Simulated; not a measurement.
# The (111) face of fcc Rh (6-atom slab): surface electronic structure, part 3 of 3

Aim: the bands that angle-resolved photoemission would see on the (111) face of fcc Rh (6-atom slab), and the vacuum level.

DFT, PBEsol, plane-wave PAW, default files, scalar-relativistic.

So far, work function, upper face (eV): step 2 (relaxing the atoms) 5.26; step 3 (bands by layer) 5.27.

**4. Core levels by total-energy differences**

System of this step: Rh. The cell holds 24 atoms: 24 Rh. Its edges and angles: a = 5.368 Å, b = 5.368 Å, c = 23.957 Å, α = 90.0°, β = 90.0°, γ = 60.0°. It derives from Rh. How the cell was made: stoichiometric; both faces alike. Regions: L1, 4 atoms (4 Rh); L2, 4 atoms (4 Rh); L3, 4 atoms (4 Rh); mid, 4 atoms (4 Rh); rest, 8 atoms (8 Rh). Vacuum lies along c.

Core levels are what XPS measures. Each chosen atom gets a core hole in a self-consistent pass of its own, in a cell repeated 2×2×1 to part the hole from its images.

File input.yaml:

```yaml
crystal:
  lattice:
    - [5.3679304187, -1.0e-10, 0.0]
    - [2.6839652094, 4.6487641083, 0.0]
    - [0.0, 0.0, 23.9572420838]
  atoms:
    - { symbol: Rh_h, position: [0.0, 0.0, 0.7249701203] }
    - { symbol: Rh, position: [0.0, 0.5, 0.7249701203] }
    - { symbol: Rh, position: [0.5, 0.0, 0.7249701203] }
    - { symbol: Rh, position: [0.5, 0.5, 0.7249701203] }
    - { symbol: Rh_h, position: [0.1666666667, 0.1666666667, 0.6360366002] }
    - { symbol: Rh, position: [0.1666666667, 0.6666666667, 0.6360366002] }
    - { symbol: Rh, position: [0.6666666667, 0.1666666667, 0.6360366002] }
    - { symbol: Rh, position: [0.6666666667, 0.6666666667, 0.6360366002] }
    - { symbol: Rh_h, position: [0.3333333333, 0.3333333333, 0.545736659] }
    - { symbol: Rh, position: [0.3333333333, 0.8333333333, 0.545736659] }
    - { symbol: Rh, position: [0.8333333333, 0.3333333333, 0.545736659] }
    - { symbol: Rh, position: [0.8333333333, 0.8333333333, 0.545736659] }
    - { symbol: Rh_h, position: [0.0, 0.0, 0.454263341] }
    - { symbol: Rh, position: [0.0, 0.5, 0.454263341] }
    - { symbol: Rh, position: [0.5, 0.0, 0.454263341] }
    - { symbol: Rh, position: [0.5, 0.5, 0.454263341] }
    - { symbol: Rh, position: [0.1666666667, 0.1666666667, 0.3639633998] }
    - { symbol: Rh, position: [0.1666666667, 0.6666666667, 0.3639633998] }
    - { symbol: Rh, position: [0.6666666667, 0.1666666667, 0.3639633998] }
    - { symbol: Rh, position: [0.6666666667, 0.6666666667, 0.3639633998] }
    - { symbol: Rh, position: [0.3333333333, 0.3333333333, 0.2750298797] }
    - { symbol: Rh, position: [0.3333333333, 0.8333333333, 0.2750298797] }
    - { symbol: Rh, position: [0.8333333333, 0.3333333333, 0.2750298797] }
    - { symbol: Rh, position: [0.8333333333, 0.8333333333, 0.2750298797] }
kpoints:
  mp_grid: { grid: [12, 12, 1] }
scf:
  occupations: { method: fermi_dirac, width: 0.05 }
  n_extra_bands: 8
hamiltonian:
  xc: pbesol
  pseudopotentials: { kind: paw }
output:
  forces: true
  write_potential: true
  volumetric_format: []
  core_levels:
    shells: { Rh_h: "3d" }
    counted_from: fermi_level
    add_spin: false
```

Started as:

```
> dft run input.yaml --threads 4 --pin off --max-ram 8192MiB --backend cpu --events-out ev --progress --plain --runs-dir out
```

Numbers of over 12 decimals in the logs are rounded to 6 here.

Log:

```text
scf.n_extra_bands = 8 over 204 filled bands (N_el = 408.0): the run solves 212 bands
Engine: dft, x86_64-unknown-linux-gnu
Pseudopotentials: kind: paw
Pseudopotential: Rh, paw, valence charge 17, recommended cutoff 420 eV (normal), Rh.paw
Functional definition: PBEsol
  exchange = pbesol_x
  correlation = pbesol_c
Crystal: 24 atoms, lattice volume = 597.835 Å³
Basis set: ecut = 420 eV, 11595 PW (Γ), exchange–correlation on 72×72×324 points (8 copies of the dense FFT grid, shifted against one another)
Bands: 212, of which v1, the nominal top of the filled ones, is band 204 counted from 1 (203 counted from 0)
Symmetry: 2 space group operations
Space group: Cm (ITA 8), of the structure as read, at distance tolerance 8.4e-5 Å
k-points: 43 of 144 (time reversal used)
Non-local potential: Rh, projectors of the file, l = 0: 3, l = 1: 2, l = 2: 2, l = 3: 1
PAW form: soft (Blöchl's): semilocal exchange-correlation on the pseudo side does not see the compensation charge
PAW frozen core: Rh, regenerated for the run's functional, and the local potential with it (the file was generated under x = pbe(κ = 0.804, μ = 0.219515), c = pbe(β = 0.066725))
PAW one-centre angular grid: Rh, 590 points (default); XC on 64 Gauss nodes
Initial density: superposition of atomic densities (neutral atoms: chi_scale 0, normalization atom), corrected by the library's trained network
Initial wavefunctions: pseudopotential atomic-orbital guess
Functional: x = pbesol(κ = 0.804, μ = 0.123457), c = pbesol(β = 0.046)
SCF iter   1: F=—  HF=-152122.512439 eV  |F-HF|=—  |Δ(HF+E_count)|=         —  Δρ=9.97e-3  dr2=1.75e0  ethr=1.77e-3  ⟨swp⟩=7.7  Hψ=41789  notcnv=0
preconditioner: auto → LDOS  [metal: Δε(μ)=0.010 eV  Ē_g=3.353 eV  σ=0.050 eV  W_gap=0.05  n_scr=162 (ndim 8)  ℏωp=22.3 eV  f_vac=0.415  D(μ)=33.95/eV (n_scr^D=342)  β→1.0]
SCF iter   2: F=—  HF=-152122.530614 eV  |F-HF|=—  |Δ(HF+E_count)|=   1.82e-2  Δρ=9.38e-3  dr2=6.50e-1  ethr=4.28e-4  ⟨swp⟩=2.2  Hψ=16599  notcnv=0
SCF iter   3: F=—  HF=-152122.406412 eV  |F-HF|=—  |Δ(HF+E_count)|=   1.24e-1  Δρ=1.38e-3  dr2=2.05e-2  ethr=1.59e-4  ⟨swp⟩=2.1  Hψ=14062  notcnv=0
SCF iter   4: F=—  HF=-152122.403210 eV  |F-HF|=—  |Δ(HF+E_count)|=   3.20e-3  Δρ=5.97e-4  dr2=9.61e-3  ethr=5.03e-6  ⟨swp⟩=3.5  Hψ=22052  notcnv=0
SCF iter   5: F=—  HF=-152122.402633 eV  |F-HF|=—  |Δ(HF+E_count)|=   5.76e-4  Δρ=2.96e-4  dr2=2.05e-3  ethr=2.35e-6  ⟨swp⟩=2.0  Hψ=13226  notcnv=0
SCF iter   6: F=—  HF=-152122.402697 eV  |F-HF|=—  |Δ(HF+E_count)|=   6.33e-5  Δρ=1.33e-4  dr2=2.22e-4  ethr=5.03e-7  ⟨swp⟩=2.2  Hψ=13807  notcnv=0
SCF iter   7: F=—  HF=-152122.402526 eV  |F-HF|=—  |Δ(HF+E_count)|=   1.71e-4  Δρ=4.16e-5  dr2=8.26e-6  ethr=5.45e-8  ⟨swp⟩=2.6  Hψ=14216  notcnv=0
[...]
E_paw        = -84575.839468  (= ΣΔE_a)
  E_vpaw       = -6525.619537  (= ΣTr[D̂ρ^β])
  E_aug_tail   = 0.019345  (compensation charges beyond the density's cutoff)
  E_ewald      = 201327.529113
  E_core_change = 6.628793  (= ΣΔE_core)
  E_smearing   = -0.286085  (= −TS)
  E_closure    = -0.000000  (closes the sum)
  Σ components = -152122.404706   (vs F -152122.404706, Δ=0.00e0)
--- Forces (eV/Å), atoms counted from 1 ---
  atom   1  Rh_h    -0.00001181    -0.00000682     0.03542821
  atom   2  Rh      -0.00001915     0.00000320     0.03540619
  atom   3  Rh      -0.00000681    -0.00001818     0.03540619
  atom   4  Rh       0.00000053     0.00000031     0.03540492
  atom   5  Rh_h     0.00000436     0.00000251    -0.03682552
  atom   6  Rh       0.00000303     0.00002166    -0.03683958
  atom   7  Rh       0.00002027    -0.00000820    -0.03683958
  atom   8  Rh       0.00002159     0.00001246    -0.03683280
  atom   9  Rh_h    -0.00001200    -0.00000693     0.02554580
  atom  10  Rh       0.00000324     0.00000127     0.02551031
  atom  11  Rh       0.00000272     0.00000218     0.02551031
[...]
atom  13  Rh_h     0.00001176     0.00000679    -0.02553883
[...]
atom  21  Rh      -0.00000622    -0.00000359    -0.03541539
  atom  22  Rh       0.00000753     0.00002430    -0.03539759
  atom  23  Rh       0.00002481    -0.00000563    -0.03539759
  atom  24  Rh       0.00001107     0.00000639    -0.03543757
  max |Σ_I F_I| component: 2.02e-6 eV/Å
--- Band table (eV; the first three rows and the last of 43) ---
  k-point 0: bands = [... 200 lower, 10.4933, 10.4943, 10.4943, 10.4943, 10.5055, 10.5055, 10.5055, 10.5386, ... 4 higher]
  k-point 1: bands = [... 200 lower, 10.3681, 10.4256, 10.4361, 10.4662, 10.4662, 10.4770, 10.4883, 10.4883, ... 4 higher]
  k-point 2: bands = [... 200 lower, 10.2517, 10.2546, 10.2631, 10.2631, 10.2997, 10.2997, 10.3446, 10.4413, ... 4 higher]
  k-point 42: bands = [... 200 lower, 9.2784, 9.2784, 9.4623, 9.4623, 9.6332, 9.6332, 9.6986, 9.6986, ... 4 higher]
--- Core levels from the Fermi level (as output.core_levels.counted_from types it; a hole's nearest image at 5.4 Å) ---
  the holes have no spin, as output.core_levels.add_spin types it
  atom         alike  shell      binding/eV   shift/eV difference/eV images/eV   SCF
  Rh_h 0           1     3d         306.383     +0.000       306.383         –    11
  Rh_h 4           1     3d         306.933     +0.551       306.933         –    12
  Rh_h 8           1     3d               –          –             –         –     –
  Rh_h 12          1     3d               –          –             –         –     –
  the dataset of Rh_h with a 3d hole: scattering error 0.003 eV; free atom: scalar-relativistic, large and small components
  the two lines of Rh_h's 3d: 3d3/2 +2.836 eV and 3d5/2 -1.890 eV off its levels, 2 : 3 in strength
  Rh_h 0 3d: insufficient_empty_bands
  Rh_h 4 3d: insufficient_empty_bands
Error: core levels: 2 of 4 not solved. The first is Rh_h 8 3d: refused after 12 iterations: bands_taken_in = 6.09e-4 (threshold 1.00e-4); the SCF had accepted its state, but the search at its end or the final solves found, or may have found, levels that it had missed, not shown to hold fewer electrons than the threshold (a count of NaN: a value, a residual norm or an occupation was not finite; else judged on the leve [...]
[key lines of the parts left out:]
SCF converged after 10 iterations
Free energy (F): -152122.404706 eV
Fermi energy:    9.939340 eV
```

Run time: 15 min. Hardware: 4 threads of Intel Xeon at 2.80GHz (Skylake/Cascade Lake), shared host; peak memory 5.5 GiB.

The run ended with an error after its SCF loop had closed; no result of it is taken.

The program's message: “Error: core levels: 2 of 4 not solved. The first is Rh_h 8 3d: refused after 12 iterations: bands_taken_in = 6.09e-4 (threshold 1.00e-4); the SCF had accepted its state, but the search at its end or t …”

**5. Summary of results**

| Quantity | Value |
| --- | --- |
| work function | 5.27 eV |
| states held at the top | -2.46 eV at K (49 % on each face); -2.46 eV at K (50 % on each face); -2.46 eV at K (50 % on each face) |
| Rh 4d centre of the filled part above −10 eV, from the plotted curve, layer 1 | -2.53 eV |
| Rh 4d centre of the filled part above −10 eV, from the plotted curve, layer 3 | -3.11 eV |
| Rh 4d centre of the filled part above −10 eV, from the plotted curve, middle | -3.11 eV |

The Fermi level of the (111) face of fcc Rh (6-atom slab) lies 5.27 eV below the vacuum. 3 levels of weight over 0.3 between −3.0 and 0.5 eV at the labelled points keep to the outer layers (over 36 % in the top region, under 6 % in the middle), as surface states do (in so thin a slab a quantum-well level with a node in the middle can look the same); of these the nearest to the zero is at -2.46 eV (K). At 21.2 eV the valence spectrum has its highest listed peaks within 9.35 eV at 0.8 eV (Rh 4d), 1.6 eV (Rh 4d), 2.8 eV (Rh 4d) and 5.2 eV (Rh 4d). At 1486.7 eV the valence spectrum has its highest listed peaks within 9.35 eV at 0.8 eV (Rh 4d), 1.6 eV (Rh 4d), 2.8 eV (Rh 4d) and 5.2 eV (Rh 4d). The shell named is the one with most of the intensity, cross sections included, not always the one with most states there. In the main run, from 1486.7 eV towards hard X-rays the Rh 5s share grows by 10 points, as its cross section falls more slowly with photon energy than those of the shells it gains on. Small or evenly spaced maxima in the DOS and spectra can be ripples of the k-mesh or the slab's few quantum-well levels. The slab's own atoms span 10.8 Å, so bulk bands appear as a few quantum-well levels, and states of the two faces can mix.

[Logs are printed without paths, hosts, clocks, repeated set-up lines and the standing remarks that a program may print on its own settings, such as how far it seeks lower states.]

[Hosts, paths, dates, database ids (printed as entryN), source tags and the programs' standing remarks are cut or masked in the printed files.]

[Maps of the electrostatic potential energy from the program leave out the sawtooth potential of an applied field or a dipole correction, so their vacuum need not be flat; work functions include it.]
